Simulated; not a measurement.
# Monolayer NiC2S2N2: surface electronic structure, part 3 of 4

Aim: the bands that angle-resolved photoemission would see on monolayer NiC2S2N2, and the vacuum level.

DFT, PBE, plane-wave PAW, default files, scalar-relativistic.

So far. Step 2 (The crystal that the slab is cut from): This run is spin-polarised, with a net moment of 2.00 μB a cell.

**4. Layer-resolved bands, DOS and potential (continued)**

Maxima picked by a test of local sharpness, so broad peaks and shoulders can be missing; peaks within 0.45 eV of a curve's cut are left out. Valence peaks, by row:

```
photon energy (eV)  binding energy (eV)  height (% of the maximum within 13 eV)  main shell  its share (%)
              21.2                  5.8                                     100        N 2p          47.95
              21.2                 4.45                                    95.3        C 2p          45.45
               150                18.45                                   20.69        N 2s          57.89
               150                 14.7                                   17.31        S 3s          65.78
               150                 7.85                                   21.75        S 3p          22.45
               150                 5.85                                   30.14        N 2p          25.92
               150                 2.25                                   95.13       Ni 3d          84.09
               150                 1.35                                     100       Ni 3d          86.84
               600                18.45                                   23.95        N 2s          64.52
               600                 14.7                                   28.73        S 3s          82.17
               600                  7.8                                   24.27        S 3s          29.88
               600                  5.9                                   24.84       Ni 3d          28.76
               600                 2.25                                   94.84       Ni 3d          85.87
               600                 1.35                                     100       Ni 3d          88.41
              1487                18.45                                   50.14        N 2s          64.42
              1487                 14.7                                   87.35        S 3s          89.26
              1487                  7.8                                    51.1        S 3s          46.86
              1487                 6.65                                   44.05        S 3s          45.31
              1487                 2.25                                   96.88       Ni 3d           78.9
              1487                 1.35                                     100       Ni 3d          82.98
              5415                18.45                                   79.59        N 2s          60.42
              5415                 14.7                                   225.3        S 3s          93.79
              5415                  7.8                                     100        S 3s          64.88
              5415                  6.8                                   77.97        S 3s          71.84
              5415                 3.25                                   41.68        S 3s          31.84
              5415                  2.3                                   46.66       Ni 3d          52.88
              5415                 1.35                                    42.5       Ni 3d          63.48
```

From the Fermi level. Table of planar mean, electrostatic potential by z:

z (Å), planar mean, electrostatic potential (eV) and a bar from the least value:
```
      0.0       5.29 ##############################
      0.5       5.29 ##############################
      1.0       5.29 ##############################
      1.5       5.29 ##############################
      2.0       5.29 ##############################
      2.5       5.29 ##############################
      3.0       5.29 ##############################
      3.5       5.29 ##############################
      4.0       5.29 ##############################
      4.5       5.29 ##############################
      5.0       5.28 ##############################
      5.5       5.23 ##############################
      6.0       5.01 #############################
      6.5       3.94 ###########################
      7.0      -0.35 #################
      7.5      -6.41 ###
      8.0      -7.73 
      8.5      -3.09 ###########
      9.0      -3.47 ##########
      9.5      -3.10 ###########
     10.0      -7.84 
     10.5      -6.27 ####
     11.0      -0.23 #################
     11.5       3.99 ###########################
     12.0       5.02 #############################
     12.5       5.23 ##############################
     13.0       5.28 ##############################
     13.5       5.29 ##############################
     14.0       5.29 ##############################
     14.5       5.29 ##############################
     15.0       5.29 ##############################
     15.5       5.29 ##############################
     16.0       5.29 ##############################
     16.5       5.29 ##############################
     17.0       5.29 ##############################
     17.5       5.29 ##############################
```

The intensity has structure finer than the step of the table below, so its rows give means over 1 eV, whole bins alone (the curve runs from -20.6 to 1.38 eV). Peaks (eV: height): S K-beta -2.9: 100.0; S K-beta, E along x -6.8: 105; S K-beta, E along y -3.0: 126; S K-beta, E along z -2.1: 157; S L2,3 -14.7: 99.8, -7.7: 30.5.

Shapes are the site's partial DOS without matrix elements, which overweights lines from ligand s bands. The intensity by emission energy less the core level's binding energy, zero at the Fermi level; means over each step; 7 of 14 lines; values in % of the unpolarised maximum:

```
emission energy less the core level's binding energy (eV)  S K-beta  S K-beta, E along x  S K-beta, E along y  S K-beta, E along z  S L2,3   C K  C K, E along x
                                                      -20     0.947                 1.86                0.540                0.439    1.46  2.67            6.55
                                                      -19      2.05                 4.53                0.953                0.669    4.21  10.4            25.9
                                                      -18      2.22                 4.91                 1.05                0.708    5.21  12.0            30.2
                                                      -17      1.50                 2.98                0.837                0.698    5.07  4.83            12.2
                                                      -16      2.12                 4.24                 1.09                 1.04    16.1  8.95            22.9
                                                      -15      4.56                 9.81                 1.96                 1.92    76.0  37.5            96.7
                                                      -14      3.64                 7.55                 1.76                 1.60    44.2  22.3            57.4
                                                      -13      2.13                 3.75                 1.41                 1.23    8.09  4.50            11.1
                                                      -12      2.22                 3.64                 1.65                 1.37    3.23  2.02            4.50
                                                      -11      3.12                 5.32                 2.29                 1.76    2.03  1.46            2.73
                                                      -10      5.94                 11.3                 3.90                 2.60    2.12  1.58            2.38
                                                       -9      16.8                 35.9                 9.48                 4.86    7.00  3.44            4.79
                                                       -8      36.8                 82.4                 19.2                 8.72    25.1  8.69            13.2
                                                       -7      49.8                  102                 30.4                 17.5    25.1  25.0            31.4
                                                       -6      58.7                 80.5                 55.7                 40.0    15.1  74.0            37.8
                                                       -5      60.6                 40.6                 78.6                 62.6    6.35  79.0            25.8
                                                       -4      72.3                 22.2                 94.3                  100    4.25  58.6            15.8
                                                       -3      97.6                 21.2                  123                  149    5.24  15.3            4.51
                                                       -2      93.2                 17.4                  106                  156    2.82  15.0            3.62
                                                       -1      81.7                 17.5                100.0                  128    1.55  8.61            2.54
                                                        0      31.8                 8.85                 43.1                 43.6   0.476  1.38           0.799
```

Sums over each group's atoms; left-over states aren't shared out by site. Site centres, by row:

```
  group  element  shell  occupied states  centre of occupied part (eV)  centre up to the window's top (eV)
layer 1        S     3s            1.728                        -11.99                              -11.52
layer 1        S     3p            4.252                        -4.127                              -3.009
layer 1        C     2s           0.9781                        -14.91                              -12.38
layer 1        C     2p             2.96                        -7.939                              -3.769
layer 1        N     2s            1.417                        -14.26                              -13.47
layer 1        N     2p             3.88                        -5.596                              -3.372
layer 2       Ni     4s           0.5555                        -8.529                              -4.827
layer 2       Ni     3d            8.555                        -2.505                              -2.006
layer 3        N     2s            1.417                        -14.26                              -13.47
layer 3        N     2p             3.88                        -5.596                              -3.372
layer 3        C     2s           0.9781                        -14.91                              -12.38
layer 3        C     2p             2.96                        -7.939                              -3.769
layer 3        S     3s            1.728                        -11.99                              -11.52
layer 3        S     3p            4.252                        -4.127                              -3.009
```

Window up to 4.8 eV. Shell moments, by row:

```
element  shell  occupied states an atom  centre of occupied part (eV)  rms width of occupied part (eV)  centre up to the window's top (eV)  rms width up to the window's top (eV)
      S     3s                    1.728                        -11.99                            4.165                              -11.52                                   4.89
      S     3p                    4.252                        -4.127                            2.957                              -3.009                                  3.828
      C     2s                   0.9781                        -14.91                            4.832                              -12.38                                  7.896
      C     2p                     2.96                        -7.939                            5.019                              -3.769                                  6.915
      N     2s                    1.417                        -14.26                            5.751                              -13.47                                  6.666
      N     2p                     3.88                        -5.596                            3.536                              -3.372                                  5.006
     Ni     4s                   0.5555                        -8.529                            4.532                              -4.827                                  6.754
     Ni    4p*                   0.3718                        -4.682                            2.292                               2.229                                  3.655
     Ni     3d                    8.555                        -2.505                             1.76                              -2.006                                  2.099
```

Recipe: projected DOS times atomic cross section and asymmetry factor (linear light, 10° from the polarisation), occupied states only, Fermi edge at 20 K, a Lorentzian width of 0.05 eV growing by 0.05 eV per eV of binding energy, and a resolution of 0.6 eV. Each atom is damped by exp[−depth/(λ cos θ)], θ = 75° from the normal, λ from the universal curve. Curves are cut 10 eV under the photon energy, above any shell that the free atom's threshold puts out of reach, or at the lower edge of the window: 7 eV at 21.2 eV, 20.6 eV at 150 eV, 20.6 eV at 600 eV, 20.6 eV at 1486.7 eV and 20.6 eV at 5414.7 eV. A star in tables and legends marks shells that hold the states left over by the projection (0.9 % of the filled ones), a stand-in for orbitals that the files don't project on. Matrix elements of the solid and inelastic losses aren't modelled, nor non-dipole terms, which matter above 3 keV.

Share of each shell in the spectrum's area (%), by photon energy:

```
shell  21.2 eV  150 eV  600 eV  1486.7 eV  5414.7 eV
 S 3s      0.0     6.9    14.0       30.5       59.7
 S 3p     25.5    15.8    15.3       13.9        6.3
 C 2s      0.3     4.4     4.3        5.4        5.3
 C 2p     28.1     2.9     0.5        0.2        0.1
 N 2s      0.0     8.2    10.3       14.3       15.3
 N 2p     42.2     8.3     1.9        0.9        0.2
Ni 4s      0.0     0.2     0.6        1.7        5.2
Ni 3d      3.9    53.4    52.9       32.8        7.7
```

Regions along c: top from 10.3 to 14.5 Å, middle from 8.4 to 9.6 Å. The top region's edge passes close to a layer, so the weights are only a guide.

The largest force component on a free atom is 0.077 eV/Å. The relaxation held a dispersion term that this run leaves out, so the two needn't agree; the term doesn't enter the levels. At the Fermi level the DOS is 0.00 states/eV a cell, a small value.

Run time: 14 s on 4 threads of AMD EPYC 9R14 (Zen 4), shared host (SCF, states at listed k-points, fields at the nuclei and DOS, PBE, spin-polarised, NiC2S2N2, 7 atoms, k-mesh 8×8×1, cutoff 420 eV).

[end of part 3 of 4]

[Logs are printed without paths, hosts, clocks, repeated set-up lines and the standing remarks that a program may print on its own settings, such as how far it seeks lower states.]

[Hosts, paths, dates, database ids (printed as entryN), source tags and the programs' standing remarks are cut or masked in the printed files.]

[Maps of the electrostatic potential energy from the program leave out the sawtooth potential of an applied field or a dipole correction, so their vacuum need not be flat; work functions include it.]
